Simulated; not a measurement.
Consider WC (Fm-3m), space group Fm-3m.

```xyz
2
Lattice="0.0000 2.1728 2.1728 2.1728 0.0000 2.1728 2.1728 2.1728 0.0000" Properties=species:S:1:pos:R:3 pbc="T T T"
W     0.0000    0.0000    0.0000
C     2.1728    2.1728    2.1728
```

Computed with an electronic-structure code: DFT PBEsol, scalar-relativistic, plane waves, PAW; PAW set soft_1. Settings: cutoff 420 eV, 16×16×16 k-mesh, Methfessel-Paxton occupations, smearing width 0.2 eV, PAW set soft 1. With no gap, or one that is small against the smearing, the frequencies hang on the k mesh and the smearing, most of all near Kohn anomalies. Spin-orbit coupling is left out, which can matter for the heavy elements here. The PAW files were made for PBE and serve the other functionals too.

Patterns of degenerate modes are one choice out of their space.

What does the calculation give for the vibrational modes at Γ?

2 atoms give 6 modes, of which three are translations at zero and 3 are optical. In the optical mode the centre of mass rests, so C takes the share M(W)/(M(C) + M(W)) = 94 % of the kinetic energy. The highest mode in this list at Γ lies at 412.9 cm⁻¹.

The modes at Γ (shares of kinetic energy by element, %):

```csv
mode,frequency (cm⁻¹),symmetry,W %,C %
1,0.0,acoustic,94,6
2,0.0,acoustic,94,6
3,0.0,acoustic,94,6
4,412.9,T1u,6,94
5,412.9,T1u,6,94
6,412.9,T1u,6,94
```

Displacements in mode 4 (412.9 cm⁻¹), the largest set to 1:
```
W1   0.00  0.00 -0.07
C2   0.00  0.05  1.00
```

Cost of the run (DFPT phonons, PBEsol, WC, 2 atoms, k-mesh 16×16×16, cutoff 420 eV): 8.7 s of wall time on 4 threads of Arm Neoverse V1, shared host.

[Logs are printed without paths, hosts, clocks, repeated set-up lines and the standing remarks that a program may print on its own settings, such as how far it seeks lower states.]

[Hosts, paths, dates, database ids (printed as entryN), source tags and the programs' standing remarks are cut or masked in the printed files.]
